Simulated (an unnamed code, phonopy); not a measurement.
## Be2C: free energy at 0 K against volume, fitted and tested on a withheld row

The database entry behind the starting cell differs from later determinations by our own check (0.1 to 0.3 % short, probably kX units), so it need not match the best structure at ambient conditions.

System: Be2C, 2 Be and 1 C in the cell, space group Fm-3m. From the study “Quasi-harmonic thermodynamics of Be2C (Fm-3m)”.

Method: DFT LDA, scalar-relativistic, plane waves, PAW (unnamed code).

Results; the value marked ? is withheld:

```tsv
volume (Å³/atom)	free energy at 0 K (meV/atom)
6.4808	4.88
6.5785	3.67
6.7038	4.90
6.8181	?
6.9344	14.53
```

Q: Fit the rows given and predict the free energy at 0 K at volume = 6.8181 Å³/atom.

**Law.** Energy against volume follows the Birch–Murnaghan form, which is a polynomial in the Eulerian strain: second order (which fixes B′ at 4), a parabola in t = (V/6.7038)^(−2/3) − 1. In symbols, E = c0 + c1 t + c2 t², with free energy at 0 K in meV/atom.

**Fit.** Least squares on 4 rows gives c0 = 4.9038, c1 = -218.805 and c2 = 9551.26.

```tsv
volume (Å³/atom)	t	computed	fit	computed − fit
6.4808	0.02281	4.88	4.882	-0.002
6.5785	0.012658	3.67	3.665	0.005
6.7038	0	4.90	4.904	-0.004
6.9344	-0.022294	14.53	14.529	0.001
```

The slope vanishes at t = 0.01145, so the minimum lies at V = 6.7038 × (1 + t)^(−3/2) = 6.59 Å³/atom. There B = V d²E/dV² = (4/9)(1 + t)² (d²E/dt²) / V = 211 GPa.

**Prediction.** At volume = 6.8181 Å³/atom, t = -0.011208, so the law predicts 8.556 meV/atom. The computed value is 8.55 meV/atom, within one unit of its last digit of the prediction. The row lies between fitted rows, so this is an interpolation.

Measured cost of this study's runs, whether or not they are used above (unnamed code, LDA, Be2C, 3 atoms), all on 4 threads of Arm Neoverse V1, shared host:

| run | k-mesh | cutoff | q-mesh | runs | wall time |
| --- | --- | --- | --- | --- | --- |
| SCF | 8×8×8 | 420 eV | – | 1 | 0.27 s |
| cell relaxation | 8×8×8 | 420 eV | – | 1 | 0.89 s |
| cell relaxation | 12×12×12 | 420 eV | – | 2 | 0.77 to 1.4 s each |
| cell relaxation | 12×12×12 | 550 eV | – | 1 | 0.83 s |
| DFPT phonons and thermal expansion | 12×12×12 | 550 eV | 4×4×4 | 1 | 6.3 min |

[Logs are printed without paths, hosts, clocks, repeated set-up lines and the standing remarks that a program may print on its own settings, such as how far it seeks lower states.]

[Hosts, paths, dates, database ids (printed as entryN), source tags and the programs' standing remarks are cut or masked in the printed files.]

[A step with changed settings may run another functional than the one named; its input shows which.]
